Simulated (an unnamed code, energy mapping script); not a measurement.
# CuSiO3: J from the energies of magnetic orders

How strongly do the moments of CuSiO3 couple under PBEsol+U (7.2 eV)? The plan is to run several orders and fit a Heisenberg model.

Calculated with the unnamed code; PBEsol with U = 7.2 eV on Cu d, ortho-atomic projectors, low accuracy preset, cutoff 650 eV, k-point spacing 0.3 1/Å; plane waves, U on orthogonalised atomic orbitals unless named otherwise, collinear spin, no spin–orbit coupling.

### 1. The structure

It takes space group Pmma (No. 51, orthorhombic). Conventional cell: a = 8.958 Å, b = 2.860 Å, c = 4.918 Å, α = 90.00°, β = 90.00°, γ = 90.00°. Nearest to Si lie 4 O at 1.64 to 1.67 Å. Nearest to Cu lie 4 O at 1.93 Å. O has 1 Si at 1.64 Å and 2 Cu at 1.93 Å nearest. Nearest to O lie 2 Si at 1.67 Å. Farther neighbours and most contacts between anions are not listed.

As a file:

```cif
data_structure
_symmetry_space_group_name_H-M 'P 1'
_symmetry_Int_Tables_number 1
_cell_length_a 8.9581
_cell_length_b 2.8603
_cell_length_c 4.9182
_cell_angle_alpha 90.000
_cell_angle_beta 90.000
_cell_angle_gamma 90.000
_cell_volume 126.02
loop_
_atom_site_label
_atom_site_type_symbol
_atom_site_fract_x
_atom_site_fract_y
_atom_site_fract_z
_atom_site_occupancy
Si1 Si 0.75000 0.50000 0.87786 1
Si2 Si 0.25000 0.50000 0.12214 1
Cu3 Cu 0.50000 0.00000 0.50000 1
Cu4 Cu 0.00000 0.00000 0.50000 1
O5 O 0.59725 0.50000 0.69566 1
O6 O 0.40275 0.50000 0.30434 1
O7 O 0.90275 0.50000 0.69566 1
O8 O 0.09725 0.50000 0.30434 1
O9 O 0.25000 0.00000 0.94523 1
O10 O 0.75000 0.00000 0.05477 1
```

The cell comes from a database of computed structures, and need not be the one that the compound takes in experiment.

A Hubbard U penalises fractional filling of the shell. It raises the cost of virtual hops to the neighbours, so couplings that rest on such hops usually weaken. Settings are also changed on purpose: low accuracy preset, cutoff 650 eV, k-point spacing 0.3 1/Å.

### 2. A run to fix the orbital filling

A corrected shell can settle in several orbital fillings. One parallel run, with an occupation width a fifth wider than the orders use, therefore is to supply the occupation matrices. All orders start from them.

Contents of input.yaml:

```yaml
crystal:
  lattice:
    - [8.958139, 0.0, 0.0]
    - [0.0, 2.860253, 0.0]
    - [0.0, 0.0, 4.918236]
  atoms:
    - { symbol: Si, position: [0.75, 0.5, 0.877859] }
    - { symbol: Si, position: [0.25, 0.5, 0.122141] }
    - { symbol: Cu, position: [0.5, 0.0, 0.5], spin: 1.0 }
    - { symbol: Cu, position: [0.0, 0.0, 0.5], spin: 1.0 }
    - { symbol: O, position: [0.597254, 0.5, 0.695657] }
    - { symbol: O, position: [0.402746, 0.5, 0.304343] }
    - { symbol: O, position: [0.902746, 0.5, 0.695657] }
    - { symbol: O, position: [0.097254, 0.5, 0.304343] }
    - { symbol: O, position: [0.25, 0.0, 0.945232] }
    - { symbol: O, position: [0.75, 0.0, 0.054768] }
magnetization:
  spin_polarized: true
kpoints:
  mp_grid: { grid: [3, 8, 5] }
hamiltonian:
  xc: pbesol
  hubbard:
    sites: [{ species: Cu, l: d, u_eff: 7.2 }]
    projectors: ortho-atomic
scf:
  occupations: { method: fermi_dirac, width: 0.06 }
output:
  eigenvalues: true
basis:
  ecutwfc: 650.0
accuracy: low
```

Launch:

```sh
$ dft run input.yaml --threads 4 --pin off --max-ram 14336MiB --backend cpu --events-out ev --progress --plain --runs-dir out
```

Numbers of over 12 decimals in the logs are rounded to 6 here.

The program printed:

```text
Engine: dft, aarch64-unknown-linux-gnu
Pseudopotentials: kind: paw
Pseudopotential: Si, paw, valence charge 4, recommended cutoff 420 eV (normal), Si.paw
Pseudopotential: Cu, paw, valence charge 19, recommended cutoff 420 eV (normal), Cu.paw
Pseudopotential: O, paw, valence charge 6, recommended cutoff 420 eV (normal), O.paw
Functional definition: PBEsol
  exchange = pbesol_x
  correlation = pbesol_c
Crystal: 10 atoms, lattice volume = 126.018 Å³
Basis set: ecut = 650 eV, 4711 PW (Γ)
Bands: 52, of which v1, the nominal top of the filled ones, is band 41 counted from 1 (40 counted from 0)
Symmetry: 8 space group operations
Space group: Pmma (ITA 51), of the structure as read, at distance tolerance 5.0e-5 Å
Magnetic group: BNS 51.289 (UNI 387), of the structure as read, at distance tolerance 5.0e-5 Å
k-points: 30 of 120
Non-local potential: Si, projectors of the file, l = 0: 2, l = 1: 2, l = 2: 2
Non-local potential: Cu, projectors of the file, l = 0: 3, l = 1: 2, l = 2: 3, l = 3: 1
Non-local potential: O, projectors of the file, l = 0: 2, l = 1: 2, l = 2: 1
PAW form: soft (Blöchl's): semilocal exchange-correlation on the pseudo side does not see the compensation charge
PAW frozen core: Si, regenerated for the run's functional, and the local potential with it (the file was generated under x = pbe(κ = 0.804, μ = 0.219515), c = pbe(β = 0.066725))
PAW frozen core: Cu, regenerated for the run's functional, and the local potential with it (the file was generated under x = pbe(κ = 0.804, μ = 0.219515), c = pbe(β = 0.066725))
PAW frozen core: O, regenerated for the run's functional, and the local potential with it (the file was generated under x = pbe(κ = 0.804, μ = 0.219515), c = pbe(β = 0.066725))
PAW one-centre angular grid: Si, 110 points (default); XC on 64 Gauss nodes
PAW one-centre angular grid: Cu, 590 points (default); XC on 64 Gauss nodes
PAW one-centre angular grid: O, 110 points (default); XC on 64 Gauss nodes
Initial density: superposition of atomic densities (chi_scale 0.1, normalization cell, long waves kept (reshape's long-wave potential 0.19 eV rms))
Starting moments: Σ|m| = 2 μB on 2 of 10 sites
Initial wavefunctions: pseudopotential atomic-orbital guess
Functional: x = pbesol(κ = 0.804, μ = 0.123457), c = pbesol(β = 0.046)
SCF iter   1: F=—  HF=-17789.266006 eV  |F-HF|=—  |Δ(HF+E_count)|=         —  Δρ=1.15e-1 (↑3.07e-2 ↓1.15e-1)  dr2=1.94e1  dr2_m=3.73e0  M=0.415 μB ∫|m|=0.453 μB  β_m=0.30  ethr=3.10e-3  ⟨swp⟩=6.5  Hψ=13093  notcnv=0  defer=15
preconditioner: auto → Kerker (q_TF=auto, 2.540 Å⁻¹)  [metal: Δε(μ)=0.006 eV  Ē_g=15.260 eV  σ=0.060 eV  W_gap=0.02  n_scr=26 (ndim 8)  ℏωp=26.9 eV  f_vac=0.064  D(μ)=5.01/eV (n_scr^D=48)]
[...]
SCF iter  16: F=—  HF=-17786.716370 eV  |F-HF|=—  |Δ(HF+E_count)|=   3.98e-8  Δρ=1.04e-5 (↑8.85e-6 ↓1.04e-5)  dr2=7.52e-7  dr2_m=2.24e-8  M=2.000 μB ∫|m|=2.128 μB  β_m=0.98  ethr=2.58e-8  ⟨swp⟩=2.0  Hψ=4607  notcnv=0  defer=187
SCF iter  17: F=—  HF=-17786.716370 eV  |F-HF|=—  |Δ(HF+E_count)|=   5.12e-7  Δρ=1.27e-5 (↑8.00e-6 ↓1.27e-5)  dr2=5.72e-7  dr2_m=9.34e-9  M=2.000 μB ∫|m|=2.128 μB  β_m=0.92  ethr=9.17e-10  ⟨swp⟩=2.0  Hψ=5052  notcnv=0  defer=187
SCF iter  18: F=—  HF=-17786.716370 eV  |F-HF|=—  |Δ(HF+E_count)|=   5.87e-8  Δρ=8.16e-6 (↑4.25e-6 ↓8.16e-6)  dr2=1.87e-7  dr2_m=6.26e-9  M=2.000 μB ∫|m|=2.128 μB  β_m=0.84  ethr=6.97e-10  ⟨swp⟩=2.0  Hψ=5359  notcnv=0  defer=187
SCF iter  19: F=-17786.716370 eV  HF=-17786.716370 eV  |F-HF|=1.01e-8  |Δ(HF+E_count)|=   1.31e-8  Δρ=3.15e-6 (↑1.73e-6 ↓3.15e-6)  dr2=4.45e-8  dr2_m=9.72e-10  M=2.000 μB ∫|m|=2.128 μB  ethr=1.22e-10  ⟨swp⟩=10.5  Hψ=9761  notcnv=0
SCF 1 converged in 19 iterations: F = -17786.716370 eV  dr2 = 4.45e-8
[...]
SCF converged after 19 iterations
Magnetization: 2.0000 μB (42.0000 up, 40.0000 down)
Absolute magnetization: 2.0969 μB (∫|ρ↑−ρ↓|, with the PAW one-centre terms)
Spin contamination: 0.0017 ħ² per cell (⟨S²⟩ above its minimum at these occupations)
Per-site moments (μB) at R_I (Å): [(0.00447871, 0.674701), (0.00447871, 0.674701), (0.703038, 0.796699), (0.703038, 0.796699), (0.109523, 0.674701), (0.109523, 0.674701), (0.109523, 0.674701), (0.109523, 0.674701), (0.016547, 0.690528), (0.016547, 0.690528)]
Free energy (F): -17786.716370 eV
Harris-Foulkes:  -17786.716370 eV  (|F-HF|=1.01e-8)
Internal energy: -17786.716370 eV  (E = F + TS)
E sigma→0 (E₀):  -17786.716370 eV
Entropy (-TS):   -0.000000 eV (-0.000 meV/atom)
Fermi energy:    6.073568 eV
--- Per-component energies (eV) ---
  E_band       = -1296.744792
  E_kinetic    = 1735.352694
  E_local      = -14894.041242  (includes V_loc(G=0)·N_el)
  E_nonlocal   = 1119.920596
  E_hartree    = 6397.399262
  E_xc         = -721.651508
  E_vxc        = -881.583521  (∫ρ·V_xc dr)
  E_hubbard    = 1.939830  (on-site DFT+U / exact-exchange correction)
  E_vhub       = -63.038481  (the Hubbard potential's part of the band-sum identity)
  E_paw        = -5161.350209  (= ΣΔE_a)
  E_vpaw       = -1108.168641  (= ΣTr[D̂ρ^β])
  E_aug_tail   = 0.003050  (compensation charges beyond the density's cutoff)
  E_ewald      = -6264.976098
  E_core_change = 0.687253  (= ΣΔE_core)
  E_smearing   = -0.000000  (= −TS)
  E_closure    = 0.000000  (closes the sum)
  Σ components = -17786.716370   (vs F -17786.716370, Δ=0.00e0)
--- Band table (eV; the first three rows and the last of 60) ---
  k-point 0 ↑: bands = [... 37 lower, 3.3634, 3.3911, 4.4285, 4.9863, 5.2267, 8.6314, 10.3178, 11.7036, ... 7 higher]
  k-point 1 ↑: bands = [... 37 lower, 3.3728, 3.6236, 4.4855, 4.9806, 5.2194, 9.0852, 10.5229, 11.7580, ... 7 higher]
  k-point 2 ↑: bands = [... 37 lower, 3.3883, 3.8841, 4.5948, 4.9713, 5.2075, 10.1739, 10.9480, 11.3836, ... 7 higher]
  k-point 29 ↓: bands = [... 37 lower, 3.4845, 4.3008, 4.4137, 7.1242, 7.1657, 12.2290, 12.6960, 13.0982, ... 7 higher]
Occupation matrices written to <dir>
```

Elapsed: 22 s, on 4 threads of Arm Neoverse V1, shared host; peak memory 1.1 GiB; 84 s of CPU time.

Residual by cycle:

cycle, log10 residual and a bar from the least value:
```
        1        1.3 ##############################
        3        0.3 ##########################
        4       -0.3 #########################
        6       -0.7 #######################
        8       -2.0 ###################
        9       -1.6 ####################
       11       -2.0 ##################
       12       -2.8 ################
       14       -4.3 ###########
       16       -6.1 ####
       17       -6.2 ####
       19       -7.4
```

The run finished with changed settings (acc = "low", ecut = 650 and spacing = 0.3); it serves as a test.

### 3. Parallel start in cell A (20 atoms)

Each cell gets its own parallel run on the same mesh, so that most of the mesh error cancels in the differences.

Contents of input.yaml:

```yaml
crystal:
  lattice:
    - [0.0, 0.0, -4.918236]
    - [0.0, -5.720506, 0.0]
    - [-8.958139, 0.0, 0.0]
  atoms:
    - { symbol: Si, position: [0.122141, 0.25, 0.25] }
    - { symbol: Si, position: [0.122141, 0.75, 0.25] }
    - { symbol: Si, position: [0.877859, 0.25, 0.75] }
    - { symbol: Si, position: [0.877859, 0.75, 0.75] }
    - { symbol: Cu, position: [0.5, 0.5, 0.5], spin: 1.0 }
    - { symbol: Cu, position: [0.5, 0.0, 0.5], spin: 1.0 }
    - { symbol: Cu, position: [0.5, 0.5, 0.0], spin: 1.0 }
    - { symbol: Cu, position: [0.5, 0.0, 0.0], spin: 1.0 }
    - { symbol: O, position: [0.304343, 0.25, 0.402746] }
    - { symbol: O, position: [0.304343, 0.75, 0.402746] }
    - { symbol: O, position: [0.695657, 0.25, 0.597254] }
    - { symbol: O, position: [0.695657, 0.75, 0.597254] }
    - { symbol: O, position: [0.304343, 0.25, 0.097254] }
    - { symbol: O, position: [0.304343, 0.75, 0.097254] }
    - { symbol: O, position: [0.695657, 0.25, 0.902746] }
    - { symbol: O, position: [0.695657, 0.75, 0.902746] }
    - { symbol: O, position: [0.054768, 0.5, 0.75] }
    - { symbol: O, position: [0.054768, 0.0, 0.75] }
    - { symbol: O, position: [0.945232, 0.5, 0.25] }
    - { symbol: O, position: [0.945232, 0.0, 0.25] }
magnetization:
  spin_polarized: true
kpoints:
  mp_grid: { grid: [5, 4, 3] }
hamiltonian:
  xc: pbesol
  hubbard:
    sites:
      - { species: Cu, l: d, u_eff: 7.2 }
      - { site: 4, l: d, u_eff: 7.2, starting_ns: [{ spin: up, occupation_matrix: cu3_major }, { spin: down, occupation_matrix: cu3_minor }] }
      - { site: 5, l: d, u_eff: 7.2, starting_ns: [{ spin: up, occupation_matrix: cu3_major }, { spin: down, occupation_matrix: cu3_minor }] }
      - { site: 6, l: d, u_eff: 7.2, starting_ns: [{ spin: up, occupation_matrix: cu4_major }, { spin: down, occupation_matrix: cu4_minor }] }
      - { site: 7, l: d, u_eff: 7.2, starting_ns: [{ spin: up, occupation_matrix: cu4_major }, { spin: down, occupation_matrix: cu4_minor }] }
    projectors: ortho-atomic
    occupation_matrices:
      cu3_major:
        matrix:
          - [0.997, -0.002, 0.0, -0.001, 0.0]
          - [-0.002, 0.992, 0.0, -0.004, 0.0]
          - [0.0, 0.0, 0.995, 0.0, 0.002]
          - [-0.001, -0.004, 0.0, 0.995, 0.0]
          - [0.0, 0.0, 0.002, 0.0, 0.996]
      cu3_minor:
        matrix:
          - [0.997, -0.002, 0.0, -0.002, 0.0]
          - [-0.002, 0.991, 0.0, -0.005, 0.0]
          - [0.0, 0.0, 0.65, 0.0, 0.329]
          - [-0.002, -0.005, 0.0, 0.994, 0.0]
          - [0.0, 0.0, 0.329, 0.0, 0.688]
      cu4_major:
        matrix:
          - [0.997, 0.002, 0.0, -0.001, 0.0]
          - [0.002, 0.992, 0.0, 0.004, 0.0]
          - [0.0, 0.0, 0.995, 0.0, -0.002]
          - [-0.001, 0.004, 0.0, 0.995, 0.0]
          - [0.0, 0.0, -0.002, 0.0, 0.996]
      cu4_minor:
        matrix:
          - [0.997, 0.002, 0.0, -0.002, 0.0]
          - [0.002, 0.991, 0.0, 0.005, 0.0]
          - [0.0, 0.0, 0.65, 0.0, -0.329]
          - [-0.002, 0.005, 0.0, 0.994, 0.0]
          - [0.0, 0.0, -0.329, 0.0, 0.688]
scf:
  occupations: { method: fermi_dirac, width: 0.05 }
output:
  eigenvalues: true
basis:
  ecutwfc: 650.0
accuracy: low
```

The program printed:

```text
[...]
Crystal: 20 atoms, lattice volume = 252.035 Å³
Basis set: ecut = 650 eV, 9479 PW (Γ)
Bands: 104, of which v1, the nominal top of the filled ones, is band 82 counted from 1 (81 counted from 0)
Symmetry: 16 space group operations
[...]
k-points: 18 of 60
[...]
Starting moments: Σ|m| = 4 μB on 4 of 20 sites
[...]
SCF iter   1: F=—  HF=-35576.756924 eV  |F-HF|=—  |Δ(HF+E_count)|=         —  Δρ=6.09e-2 (↑3.96e-2 ↓6.09e-2)  dr2=1.84e1  dr2_m=1.78e0  M=3.995 μB ∫|m|=4.090 μB  β_m=0.30  ethr=3.10e-3  ⟨swp⟩=6.1  Hψ=15461  notcnv=0  defer=108
[...]
spin=Collinear: Resta preconditioning applied to the charge; magnetization (m = ρ↑ − ρ↓) channel mixes plain (no charge-response kernel on spin).
SCF iter   2: F=—  HF=-35573.690084 eV  |F-HF|=—  |Δ(HF+E_count)|=    3.07e0  Δρ=3.26e-2 (↑2.54e-2 ↓3.26e-2)  dr2=5.55e0  dr2_m=5.19e-1  M=4.000 μB ∫|m|=4.138 μB  β_m=0.30  ethr=3.10e-3  ⟨swp⟩=2.6  Hψ=6597  notcnv=0  defer=514
[...]
SCF iter  15: F=-35573.432741 eV  HF=-35573.432741 eV  |F-HF|=2.39e-8  |Δ(HF+E_count)|=   1.15e-8  Δρ=2.43e-6 (↑9.47e-7 ↓2.43e-6)  dr2=1.21e-8  dr2_m=2.82e-9  M=4.000 μB ∫|m|=4.256 μB  ethr=6.10e-11  ⟨swp⟩=9.6  Hψ=16326  notcnv=0
SCF 1 converged in 15 iterations: F = -35573.432741 eV  dr2 = 1.21e-8
[...]
SCF converged after 15 iterations
Magnetization: 4.0000 μB (84.0000 up, 80.0000 down)
Absolute magnetization: 4.1937 μB (∫|ρ↑−ρ↓|, with the PAW one-centre terms)
[...]
Per-site moments (μB) at R_I (Å): [(0.00447873, 0.674701), (0.00447873, 0.674701), (0.00447873, 0.674701), (0.00447873, 0.674701), (0.703027, 0.796699), (0.703027, 0.796699), (0.703027, 0.796699), (0.703027, 0.796699), (0.109528, 0.674701), (0.109528, 0.674701), (0.109528, 0.674701), (0.109528, 0.674701), (0.109528, 0.674701), (0.109528, 0.674701), (0.109528, 0.674701), (0.109528, 0.674701), (0.016548, 0.690528), (0.016548, 0.690528), (0.016548, 0.690528), (0.016548, 0.690528)]
Free energy (F): -35573.432741 eV
[...]
Internal energy: -35573.432741 eV  (E = F + TS)
E sigma→0 (E₀):  -35573.432741 eV
Fermi energy:    6.080837 eV
[...]
--- Specified on-site occupations, and those of the state reported ---
  electrons in the specified blocks: 37.1800 specified, 37.1768 found
  site 4 (l=d) ↓: largest change of an orbital's occupation 0.0008; electrons 4.3200 specified, 4.3204 found; spectral distance 0.0007
[...]
site 4 (l=d) ↑: largest change of an orbital's occupation 0.0008; electrons 4.9750 specified, 4.9737 found; spectral distance 0.0009
[...]
--- Band table (eV; the first three rows and the last of 36) ---
  k-point 0 ↑: bands = [... 78 lower, 3.8218, 4.0421, 4.4285, 4.5160, 4.9863, 5.2266, 8.6314, 10.3178, ... 18 higher]
  k-point 1 ↑: bands = [... 78 lower, 3.8156, 4.1629, 4.2255, 4.4081, 5.0496, 5.1695, 9.0270, 9.8780, ... 18 higher]
  k-point 2 ↑: bands = [... 78 lower, 4.0881, 4.1041, 4.3691, 4.4032, 4.6160, 4.9435, 9.2917, 10.8303, ... 18 higher]
  k-point 17 ↓: bands = [... 78 lower, 4.4937, 4.4937, 7.0682, 7.0682, 7.2283, 7.2283, 11.8083, 11.8083, ... 18 higher]
Occupation matrices written to <dir>
```

The job ended after 46 s (4 threads; peak memory 2.4 GiB).

The run ends ferromagnetic.

### 4. Run 2 (compensated +−−+; cell A, 20 atoms)

This order reverses 2 of the 2 neighbours at 2.86 Å, 2 of the 2 neighbours at 4.48 Å and 0 of the 2 neighbours at 4.92 Å, counted for an average magnetic atom.

input.yaml, as its differences from that of step 3:

```diff
@@ -11,4 +11,4 @@
     - { symbol: Cu, position: [0.5, 0.5, 0.5], spin: 1.0 }
-    - { symbol: Cu, position: [0.5, 0.0, 0.5], spin: 1.0 }
-    - { symbol: Cu, position: [0.5, 0.5, 0.0], spin: 1.0 }
+    - { symbol: Cu, position: [0.5, 0.0, 0.5], spin: -1.0 }
+    - { symbol: Cu, position: [0.5, 0.5, 0.0], spin: -1.0 }
     - { symbol: Cu, position: [0.5, 0.0, 0.0], spin: 1.0 }
@@ -36,4 +36,4 @@
       - { site: 4, l: d, u_eff: 7.2, starting_ns: [{ spin: up, occupation_matrix: cu3_major }, { spin: down, occupation_matrix: cu3_minor }] }
-      - { site: 5, l: d, u_eff: 7.2, starting_ns: [{ spin: up, occupation_matrix: cu3_major }, { spin: down, occupation_matrix: cu3_minor }] }
-      - { site: 6, l: d, u_eff: 7.2, starting_ns: [{ spin: up, occupation_matrix: cu4_major }, { spin: down, occupation_matrix: cu4_minor }] }
+      - { site: 5, l: d, u_eff: 7.2, starting_ns: [{ spin: up, occupation_matrix: cu3_minor }, { spin: down, occupation_matrix: cu3_major }] }
+      - { site: 6, l: d, u_eff: 7.2, starting_ns: [{ spin: up, occupation_matrix: cu4_minor }, { spin: down, occupation_matrix: cu4_major }] }
       - { site: 7, l: d, u_eff: 7.2, starting_ns: [{ spin: up, occupation_matrix: cu4_major }, { spin: down, occupation_matrix: cu4_minor }] }
```

The program printed:

```text
[...]
Crystal: 20 atoms, lattice volume = 252.035 Å³
Basis set: ecut = 650 eV, 9479 PW (Γ)
Bands: 104, of which v1, the nominal top of the filled ones, is band 82 counted from 1 (81 counted from 0)
Symmetry: 8 space group operations
[...]
k-points: 18 of 60
[...]
Starting moments: Σ|m| = 4 μB on 4 of 20 sites
Starting magnetic order: antiferromagnet; a translation exchanges its spin sublattices: spin-degenerate at every k-point
[...]
SCF iter   1: F=—  HF=-35577.001263 eV  |F-HF|=—  |Δ(HF+E_count)|=         —  Δρ=5.23e-2 (↑5.23e-2 ↓5.23e-2)  dr2=1.92e1  dr2_m=1.78e0  M=0.000 μB ∫|m|=3.059 μB  β_m=0.30  ethr=3.10e-3  ⟨swp⟩=5.8  Hψ=7539  notcnv=0  defer=107
[...]
SCF iter  17: F=-35573.459755 eV  HF=-35573.459755 eV  |F-HF|=9.81e-9  |Δ(HF+E_count)|=   2.40e-8  Δρ=3.05e-6 (↑3.05e-6 ↓3.05e-6)  dr2=4.13e-8  dr2_m=5.52e-9  M=0.000 μB ∫|m|=3.688 μB  ethr=6.10e-11  ⟨swp⟩=9.6  Hψ=8208  notcnv=0
SCF 1 converged in 17 iterations: F = -35573.459755 eV  dr2 = 4.13e-8
[...]
SCF converged after 17 iterations
Magnetization: 0.0000 μB (82.0000 up, 82.0000 down)
Absolute magnetization: 3.6566 μB (∫|ρ↑−ρ↓|, with the PAW one-centre terms)
[...]
Per-site moments (μB) at R_I (Å): [(9.42267740102633e-18, 0.674701), (-1.2836410843592354e-17, 0.674701), (-7.143197795835629e-18, 0.674701), (1.2161995807721998e-17, 0.674701), (0.695697, 0.796699), (-0.695697, 0.796699), (-0.695697, 0.796699), (0.695697, 0.796699), (-4.414022691401393e-18, 0.674701), (1.9888723203599484e-17, 0.674701), (-5.545696759241315e-18, 0.674701), (-1.0803131828355864e-17, 0.674701), (1.9450 [...]
Free energy (F): -35573.459755 eV
[...]
Internal energy: -35573.459755 eV  (E = F + TS)
E sigma→0 (E₀):  -35573.459755 eV
Fermi energy:    5.873672 eV
[...]
--- Specified on-site occupations, and those of the state reported ---
  electrons in the specified blocks: 37.1800 specified, 37.1985 found
[...]
--- Band table (eV; the first three rows and the last of 36) ---
  k-point 0 ↑: bands = [... 78 lower, 4.4656, 4.5086, 4.6078, 4.6091, 7.3389, 7.4348, 8.6680, 10.3275, ... 18 higher]
  k-point 1 ↑: bands = [... 78 lower, 4.3034, 4.4653, 4.5287, 4.5800, 7.3632, 7.4111, 9.0632, 9.9057, ... 18 higher]
  k-point 2 ↑: bands = [... 78 lower, 4.3977, 4.4704, 4.4798, 4.5342, 7.2004, 7.3012, 9.3340, 10.8510, ... 18 higher]
  k-point 17 ↓: bands = [... 78 lower, 4.3886, 4.4116, 4.4695, 4.4905, 7.1271, 7.1314, 11.7539, 11.7592, ... 18 higher]
Occupation matrices written to <dir>
```

Wall time 27 s (4 threads); peak memory 2.2 GiB; 1.8 min of CPU time.

The run ends antiferromagnetic, 6.75 meV a magnetic atom below the parallel order of its cell.

[end of part 1 of 3]

[Logs and program files are shortened in this print: banners, set-up blocks, solver, clock and traceback lines can be left out without a mark of their own.]

[Logs are printed without paths, hosts, clocks, repeated set-up lines and the standing remarks that a program may print on its own settings, such as how far it seeks lower states.]

[Hosts, paths, dates, database ids (printed as entryN), source tags and the programs' standing remarks are cut or masked in the printed files.]

[Where a cell is said to come from a database of computed structures, the database is the Materials Project.]
